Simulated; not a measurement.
# Bands by layer and vacuum level of the (100) face of CsCl-type TiAu (10-atom slab), part 3 of 4

Aim: the bands that angle-resolved photoemission would see on the (100) face of CsCl-type TiAu (10-atom slab), and the vacuum level. Spin–orbit coupling is left out of the bands unless a step names it.

DFT, LDA, plane-wave PAW, default files, scalar-relativistic.

So far. Step 2 (The crystal that the slab is cut from): At this lattice the functional leaves a pressure of -9.2 GPa, which narrows the bands against the functional's own equilibrium. At the Fermi level the DOS is 4.13 states/eV a cell, and on the broadened curves Ti 3d holds 82 % of the total there. Step 3 (Relaxing the atoms): Moves this large partly reflect the lattice, which isn't this functional's own: the parent crystal stands at -9.2 GPa.

### 4. Bands by layer (continued)

A(k,E), middle over k along the path and E. Zero: Fermi level.

Ten even steps from '_' (0.13 eV⁻¹) to '@' (5.51 eV⁻¹), each cell a mean:
```
____..__....--------::::::::::--====--------::........______
............--==============++++======--------::............
______..::--====++++++++++++====++--::::::::::::::::..______
____..::--==--::....::::..::::::::----::......::::......____
::::--==--::________..........____..::::................::::
::::--::..__________________________....__........__..::::::
::::::________________________________..________..::::::::::
==::__________________________________............::--::--==
--::____________________________________........::::....::--
..::..__________________________________::----====------::..
::::::________________________________........::..........::
++==--::______________________________....::::..______..--==
..::++==......______..........__....::::::::..........----..
__..::++++::..::--==++++**++++==----==--::..........::--..__
......--##%%++++**################**==--------------++......
----====++%%@@%%**============++******++++++==--==**++==----
==========**%%##++==--::::::------==++++++++**##%%**========
**********++++++**==----------====------------++##**++******
----====--::::--====================--------====----====----
--::::::............::------::::::::--========--::::::::::--
__________....__________..____..__..........________________
______________..__________________....______________________
```
Columns: k along the path (Å⁻¹) from 0 to 3.30; rows upwards: E (eV) from -7.7 to 0.981.

A(k,E), bottom over k along the path and E. Zero: Fermi level.

Ten even steps from '0' (0.05 eV⁻¹) to '9' (4.27 eV⁻¹), each cell a mean:
```
346653443343334432222223456643
112467754333433333444434444211
000136788665555555555666532000
001343222333334443333333322100
224321011122222112221111111222
333111100001110001210000001233
421000000000000000011000112234
310000000000000000001111121123
121000000000000000001333322221
012000000000000000001222211100
212100000100000100011000000012
232210000011011000011100000132
112421111113331111121111111311
001253123567776654432221113100
111238777655555567766554443111
444567985321112455434455665444
555555444432223432222234765555
333321122233333222222333223333
111000111111111111233321000111
000000001111111111100000000000
000000000110001110000000000000
000000000001110000000000000000
```
Columns: k along the path (Å⁻¹) from 0 to 3.30; rows upwards: E (eV) from -7.7 to 0.981.

Peaks of A(k,E) at the labelled points: for each region the eleven nearest the zero at most, each over 6 % of that point's highest, and the highest may be left out; weight and spread sum the levels within three half widths or 0.3 eV, so near peaks share levels. Peaks of the spectral function, the first 40 of 116 rows:

| point | weight on | E (eV) | A (1/eV) | weight near the peak | rms spread of levels (eV) |
| --- | --- | --- | --- | --- | --- |
| M | total | -4.14 | 3.359 | 1 | 0 |
| M | total | -3.48 | 8.28 | 6 | 0.157 |
| M | total | -2.02 | 9.527 | 8 | 0.236 |
| M | total | -1.68 | 8.086 | 8 | 0.277 |
| M | total | -1.32 | 6.326 | 5 | 0.181 |
| M | total | -0.86 | 5.323 | 4 | 0.223 |
| M | total | 0.36 | 5.577 | 3 | 0.107 |
| M | total | 0.86 | 4.267 | 5 | 0.252 |
| M | top | -5.4 | 2.699 | 1.553 | 0.174 |
| M | top | -4.78 | 4.079 | 2.025 | 0.093 |
| M | top | -4.14 | 0.923 | 0.273 | 0 |
| M | top | -3.12 | 2.596 | 1.304 | 0.067 |
| M | top | -2.16 | 1.882 | 0.922 | 0.09 |
| M | top | -1.7 | 0.932 | 0.702 | 0.265 |
| M | top | -1.3 | 0.913 | 0.735 | 0.306 |
| M | top | -0.86 | 0.509 | 0.466 | 0.207 |
| M | top | 0.34 | 3.426 | 1.608 | 0.043 |
| M | middle | -5.26 | 2.902 | 1.999 | 0.211 |
| M | middle | -4.12 | 0.925 | 0.253 | 0 |
| M | middle | -3.52 | 3.736 | 2.009 | 0.105 |
| M | middle | -2.48 | 2.163 | 1.191 | 0.129 |
| M | middle | -2.02 | 3.559 | 2.289 | 0.19 |
| M | middle | -1.3 | 1.641 | 1.739 | 0.336 |
| M | middle | -0.86 | 1.972 | 1.341 | 0.219 |
| M | middle | 0.56 | 1.182 | 0.646 | 0.137 |
| M | bottom | -5.9 | 1.943 | 1.263 | 0.182 |
| M | bottom | -5.42 | 3.282 | 2.077 | 0.172 |
| M | bottom | -4.14 | 0.73 | 0.26 | 0 |
| M | bottom | -3.3 | 2.307 | 1.047 | 0.016 |
| M | bottom | -1.98 | 1.524 | 1.701 | 0.187 |
| M | bottom | -1.6 | 2.777 | 2.299 | 0.242 |
| M | bottom | -1.32 | 2.032 | 1.828 | 0.157 |
| M | bottom | -0.86 | 1.375 | 1.126 | 0.222 |
| Γ | total | -6.56 | 6.535 | 5 | 0.213 |
| Γ | total | -6.34 | 6.685 | 6 | 0.234 |
| Γ | total | -6 | 7.197 | 6 | 0.252 |
| Γ | total | -5.6 | 6.002 | 5 | 0.205 |
| Γ | total | -4.52 | 14.24 | 11 | 0.199 |
| Γ | total | -4.02 | 10.45 | 8 | 0.205 |
| Γ | total | -1.98 | 2.519 | 1 | 0 |

The DOS has structure finer than the step of the table below, so its rows give means over 0.5 eV, whole bins alone (the curve runs from -10.8 to 0.725 eV). Peaks (eV: height): total -5.17: 25.0, 0.03: 20.0; Au 5d -5.17: 21.9; Ti 3d 0.12: 16.4; Au 6s -6.78: 1.84, -4.97: 0.776, -3.67: 0.821, -2.77: 1.01; Ti 4s -6.17: 1.03, -3.67: 0.649, -1.07: 1.06, -0.68: 0.976.

* holds the states left over by the projection beside any projected weight of its own, shared among the starred shells. The DOS by E, zero at the Fermi level; means over each step; values in states/eV/cell:

| E (eV) | total | Au 5d | Ti 3d | Au 6s | Ti 4s | Ti 4p* | Au 6p* |
| --- | --- | --- | --- | --- | --- | --- | --- |
| -9.5 | 1.5e-4 | 0 | 0 | 6.3e-5 | 8.8e-5 | 0 | 0 |
| -9.0 | 0.135 | 5.4e-4 | 2.9e-4 | 0.0569 | 0.0763 | 6.2e-4 | 4.7e-4 |
| -8.5 | 0.450 | 0.00609 | 0.00190 | 0.196 | 0.240 | 0.00350 | 0.00217 |
| -8.0 | 0.849 | 0.0321 | 0.00825 | 0.385 | 0.409 | 0.00952 | 0.00511 |
| -7.5 | 1.38 | 0.144 | 0.0301 | 0.638 | 0.538 | 0.0191 | 0.00862 |
| -7.0 | 3.37 | 1.15 | 0.225 | 1.27 | 0.665 | 0.0407 | 0.0145 |
| -6.5 | 9.00 | 5.76 | 0.823 | 1.48 | 0.863 | 0.0553 | 0.0236 |
| -6.0 | 16.5 | 13.0 | 1.33 | 1.15 | 0.805 | 0.0893 | 0.0506 |
| -5.5 | 21.7 | 18.8 | 1.64 | 0.657 | 0.443 | 0.120 | 0.0741 |
| -5.0 | 24.2 | 21.3 | 1.70 | 0.714 | 0.298 | 0.121 | 0.0833 |
| -4.5 | 19.0 | 16.7 | 1.11 | 0.660 | 0.326 | 0.0986 | 0.0787 |
| -4.0 | 10.4 | 8.52 | 0.638 | 0.633 | 0.398 | 0.0805 | 0.0774 |
| -3.5 | 4.98 | 3.13 | 0.542 | 0.662 | 0.522 | 0.0611 | 0.0618 |
| -3.0 | 3.21 | 1.43 | 0.563 | 0.683 | 0.425 | 0.0535 | 0.0537 |
| -2.5 | 3.71 | 1.45 | 0.867 | 0.920 | 0.326 | 0.0720 | 0.0711 |
| -2.0 | 3.17 | 0.728 | 1.21 | 0.635 | 0.376 | 0.108 | 0.113 |
| -1.5 | 3.95 | 0.633 | 1.87 | 0.389 | 0.671 | 0.191 | 0.199 |
| -1.0 | 5.93 | 0.683 | 3.33 | 0.291 | 0.871 | 0.371 | 0.382 |
| -0.5 | 9.71 | 0.862 | 6.89 | 0.229 | 0.746 | 0.488 | 0.501 |
| 0.0 | 18.2 | 1.31 | 14.8 | 0.285 | 0.420 | 0.701 | 0.711 |

This run's widths, added to any smearing of the DOS itself: Gaussian 0.15 eV, Lorentzian 0.05 eV. The intensity by binding energy, zero at the Fermi level; values in % of the maximum within 13 eV:

| binding energy (eV) | 21.2 eV | 60 eV | 1486.7 eV | 8047.8 eV | 9251.7 eV |
| --- | --- | --- | --- | --- | --- |
| -1 | 0.245 | 0.175 | 0.0864 | 0.0860 | 0.0874 |
| 0 | 31.2 | 20.2 | 4.32 | 3.83 | 3.92 |
| 1 | 16.2 | 10.1 | 4.37 | 4.74 | 4.93 |
| 2 | 9.39 | 7.58 | 4.58 | 5.31 | 5.59 |
| 3 | 9.98 | 9.92 | 7.97 | 8.63 | 8.92 |
| 4 | 53.4 | 64.4 | 48.7 | 45.6 | 45.5 |
| 5 | 93.5 | 83.1 | 97.2 | 98.2 | 98.2 |
| 6 | 59.9 | 48.1 | 62.0 | 63.4 | 63.7 |
| 7 | 6.16 | 4.65 | 6.52 | 8.53 | 9.09 |
| 8 | 0.700 | 0.477 | 0.942 | 1.67 | 1.88 |
| 9 | 0.177 | 0.137 | 0.210 | 0.308 | 0.336 |
| 10 | 0.0850 | 0.0743 | 0.0832 | 0.0875 | 0.0889 |

Maxima picked by a test of local sharpness, so broad peaks and shoulders can be missing; peaks within 0.45 eV of a curve's cut are left out. Valence peaks, by row:

| photon energy (eV) | binding energy (eV) | height (% of the maximum within 13 eV) | main shell | its share (%) |
| --- | --- | --- | --- | --- |
| 21.2 | 5.15 | 95.27 | Au 5d | 91.5 |
| 21.2 | 4.75 | 100 | Au 5d | 92.86 |
| 21.2 | 2.8 | 11.62 | Au 5d | 69.55 |
| 21.2 | 1.75 | 10.92 | Ti 3d | 59.32 |
| 21.2 | 1.1 | 16.9 | Ti 3d | 76.99 |
| 21.2 | 0.15 | 51.69 | Ti 3d | 89 |
| 60 | 5.2 | 83.18 | Au 5d | 93.68 |
| 60 | 4.75 | 100 | Au 5d | 94.94 |
| 60 | 4.15 | 81.33 | Au 5d | 96.64 |
| 60 | 2.9 | 10.76 | Au 5d | 81.14 |
| 60 | 2.45 | 9.602 | Au 5d | 72.32 |
| 60 | 1.8 | 8.388 | Au 5d | 51.14 |
| 60 | 1.1 | 10.73 | Ti 3d | 71.22 |
| 60 | 0.15 | 33.83 | Ti 3d | 85.86 |
| 1487 | 5.15 | 99.1 | Au 5d | 99.11 |
| 1487 | 4.75 | 100 | Au 5d | 99.16 |
| 1487 | 2.75 | 9.488 | Au 5d | 89.62 |
| 1487 | 1.8 | 5.157 | Au 5d | 80.26 |
| 1487 | 1.1 | 4.635 | Au 5d | 74.93 |
| 1487 | 0.15 | 7.297 | Au 5d | 71.91 |
| 8048 | 5.15 | 100 | Au 5d | 98.14 |
| 8048 | 4.8 | 98.67 | Au 5d | 98.1 |
| 8048 | 2.75 | 10.8 | Au 5d | 76.14 |
| 8048 | 1.8 | 6.024 | Au 5d | 65.01 |
| 8048 | 0.15 | 6.515 | Au 5d | 78.83 |
| 9252 | 5.15 | 100 | Au 5d | 97.81 |
| 9252 | 4.8 | 98.57 | Au 5d | 97.76 |
| 9252 | 2.75 | 11.22 | Au 5d | 72.93 |
| 9252 | 1.8 | 6.35 | Au 5d | 61.29 |
| 9252 | 0.15 | 6.673 | Au 5d | 76.62 |

The planar mean, electrostatic potential oscillates, so the rows of the table below give means over windows of 1 Å about each position, cut where the curve ends. Its maxima inside the range that stand out by 2 % of the span (Å: eV): 7.8: -5.23, 9.5: -5.41, 11.0: -5.45, 12.8: -7.68, 14.0: -6.51, 15.8: -7.13, 16.9: -7.92, 18.8: -4.72, 26.6: 5.29. Its minima: 7.0: -8.41, 8.7: -11.1, 10.3: -8.58, 11.9: -11.5, 13.3: -8.88, 14.9: -11.5, 16.4: -8.95, 17.8: -11.5, 20.7: -11.5.

From the Fermi level. Table of planar mean, electrostatic potential by z; means over each step:

| z (Å) | planar mean, electrostatic potential (eV) |
| --- | --- |
| 0 | 4.42 |
| 1 | 4.15 |
| 2 | 4.09 |
| 3 | 4.08 |
| 4 | 4.00 |
| 5 | 3.40 |
| 6 | -0.559 |
| 7 | -7.48 |
| 8 | -7.53 |
| 9 | -8.96 |
| 10 | -7.43 |
| 11 | -6.89 |
| 12 | -10.6 |
| 13 | -8.33 |
| 14 | -7.69 |
| 15 | -10.5 |
| 16 | -8.05 |
| 17 | -8.74 |
| 18 | -10.0 |
| 19 | -6.53 |
| 20 | -9.36 |
| 21 | -9.67 |
| 22 | 1.97 |
| 23 | 5.09 |
| 24 | 5.27 |
| 25 | 5.29 |
| 26 | 5.29 |
| 27 | 5.19 |
| 28 | 4.80 |

Shapes are the site's partial DOS without matrix elements, which overweights lines from ligand s bands. The intensity by emission energy less the core level's binding energy, zero at the Fermi level; read off at these points; values in % of the unpolarised maximum:

| emission energy less the core level's binding energy (eV) | Au L-beta5 | Ti L-alpha |
| --- | --- | --- |
| -10.750 | 21.0 | 0.106 |
| -10.500 | 22.6 | 0.115 |
| -10.250 | 24.4 | 0.126 |
| -10.000 | 26.3 | 0.137 |
| -9.750 | 28.5 | 0.152 |
| -9.500 | 31.0 | 0.168 |
| -9.250 | 33.7 | 0.189 |
| -9.000 | 36.7 | 0.217 |
| -8.750 | 40.1 | 0.255 |
| -8.500 | 43.8 | 0.308 |
| -8.250 | 47.8 | 0.383 |
| -8.000 | 52.2 | 0.505 |
| -7.750 | 57.0 | 0.690 |
| -7.500 | 62.0 | 1.02 |
| -7.250 | 67.3 | 1.69 |
| -7.000 | 72.7 | 3.39 |
| -6.750 | 78.1 | 6.61 |
| -6.500 | 83.3 | 9.64 |
| -6.250 | 88.1 | 12.3 |
| -6.000 | 92.4 | 15.1 |
| -5.750 | 95.8 | 17.1 |
| -5.500 | 98.3 | 18.5 |
| -5.250 | 99.7 | 19.7 |
| -5.075 | 100.0 | 19.5 |
| -5.000 | 99.9 | 18.9 |
| -4.750 | 99.0 | 16.5 |
| -4.500 | 97.0 | 13.3 |
| -4.250 | 94.0 | 10.2 |
| -4.000 | 90.3 | 8.51 |
| -3.750 | 85.9 | 7.52 |
| -3.500 | 81.2 | 7.32 |
| -3.250 | 76.2 | 6.80 |
| -3.000 | 71.2 | 7.76 |
| -2.750 | 66.3 | 9.49 |
| -2.500 | 61.5 | 11.1 |
| -2.250 | 57.0 | 13.0 |
| -2.000 | 52.8 | 15.4 |
| -1.750 | 48.9 | 18.8 |
| -1.500 | 45.2 | 23.4 |
| -1.250 | 41.8 | 32.3 |
| -1.000 | 38.7 | 39.8 |
| -0.750 | 35.9 | 52.4 |
| -0.500 | 33.3 | 73.6 |
| -0.250 | 30.8 | 96.7 |
| -0.175 | 30.1 | 99.5 |
| 0.000 | 28.6 | 70.4 |
| 0.250 | 26.5 | 18.8 |
| 0.500 | 24.6 | 6.55 |
| 0.750 | 22.9 | 3.49 |
| 1.000 | 21.3 | 2.24 |
| 1.250 | 19.8 | 1.57 |

The spectra weight each projected shell by its atomic cross section (Dirac–Hartree–Slater) and angular factor, for linear light with the analyser at 10° from the polarisation. Broadening, on top of any smearing of the DOS itself: a Gaussian of 0.15 eV and a Lorentzian of 0.05 eV plus 0 times the binding energy (full widths), Fermi edge at 300 K. Each atom is damped by exp[−depth/(λ cos θ)], θ = 0° from the normal, λ from the universal curve. Curves are cut 10 eV under the photon energy, above any shell that the free atom's threshold puts out of reach, or at the lower edge of the window: 10.8 eV at 21.2 eV, 10.8 eV at 60 eV, 10.8 eV at 1486.7 eV, 10.8 eV at 8047.8 eV and 10.8 eV at 9251.7 eV. A star in tables and legends marks shells that hold the states left over by the projection (2.6 % of the filled ones), a stand-in for orbitals that the files don't project on. Dipole terms alone, which is rough above 3 keV; no background, satellites or final-state effects.

How the area divides among the shells (%):

| shell | 21.2 eV | 60 eV | 1486.7 eV | 8047.8 eV | 9251.7 eV |
| --- | --- | --- | --- | --- | --- |
| Au 6s | 0.4 | 0.1 | 1.7 | 5.6 | 6.7 |
| Au 5d | 76.3 | 83.6 | 96.4 | 92.7 | 91.5 |
| Ti 4s | 0.6 | 0.3 | 1.0 | 1.4 | 1.5 |
| Ti 3d | 22.3 | 16.0 | 0.8 | 0.0 | 0.0 |

Regions along c: top from 18.7 to 24.9 Å, middle from 11.7 to 16.1 Å, bottom from 3.0 to 9.4 Å.

States with weight above 0.08 nearest the zero at M of the zone, within the window kept, -8.0 to 1.0 eV (levels that the program groups as degenerate share a row):

| E (eV) | weight, total | weight, top | weight, middle | weight, bottom |
| --- | --- | --- | --- | --- |
| -2.17 | 1.00 | 0.70 | 0.15 | 0.01 |
| -2.01 | 2.00 | 0.10 | 1.15 | 0.08 |
| -2.00 | 1.00 | 0.01 | 0.18 | 0.39 |
| -1.70 | 2.00 | 0.27 | 0.36 | 0.37 |
| -1.58 | 1.00 | 0.00 | 0.04 | 0.84 |
| -1.30 | 2.00 | 0.32 | 0.54 | 0.62 |
| -0.85 | 2.00 | 0.14 | 0.81 | 0.51 |
| 0.34 | 2.00 | 1.55 | 0.12 | 0.01 |
| 0.56 | 1.00 | 0.06 | 0.45 | 0.13 |
| 0.84 | 1.00 | 0.15 | 0.08 | 0.46 |

States with weight above 0.08 nearest the zero at Γ of the zone, within the window kept, -8.0 to 1.0 eV (levels that the program groups as degenerate share a row):

| E (eV) | weight, total | weight, top | weight, middle | weight, bottom |
| --- | --- | --- | --- | --- |
| -0.47 | 1.00 | 0.22 | 0.17 | 0.31 |
| -0.21 | 1.00 | 0.32 | 0.19 | 0.34 |
| -0.12 | 1.00 | 0.33 | 0.17 | 0.33 |
| 0.04 | 1.00 | 0.16 | 0.09 | 0.53 |
| 0.08 | 1.00 | 0.28 | 0.16 | 0.14 |
| 0.14 | 1.00 | 0.01 | 0.55 | 0.24 |
| 0.17 | 2.00 | 0.17 | 1.00 | 0.10 |
| 0.27 | 1.00 | 0.03 | 0.17 | 0.25 |
| 0.39 | 1.00 | 0.11 | 0.46 | 0.02 |
| 0.49 | 2.00 | 0.46 | 0.20 | 0.46 |

The largest force component on a free atom is 0.028 eV/Å, so the atoms are at rest for these settings too. At the Fermi level the DOS is 19.66 states/eV a cell, and on the broadened curves Ti 3d holds 82 % of the total there.

Cost of the run (SCF, states at listed k-points and DOS, LDA, TiAu, 10 atoms, k-mesh 12×12×1, cutoff 420 eV): 87 s of wall time on 4 threads of Arm Neoverse V1, shared host.

[end of part 3 of 4]

[Logs are printed without paths, hosts, clocks, repeated set-up lines and the standing remarks that a program may print on its own settings, such as how far it seeks lower states.]

[Hosts, paths, dates, database ids (printed as entryN), source tags and the programs' standing remarks are cut or masked in the printed files.]

[Maps of the electrostatic potential energy from the program leave out the sawtooth potential of an applied field or a dipole correction, so their vacuum need not be flat; work functions include it.]
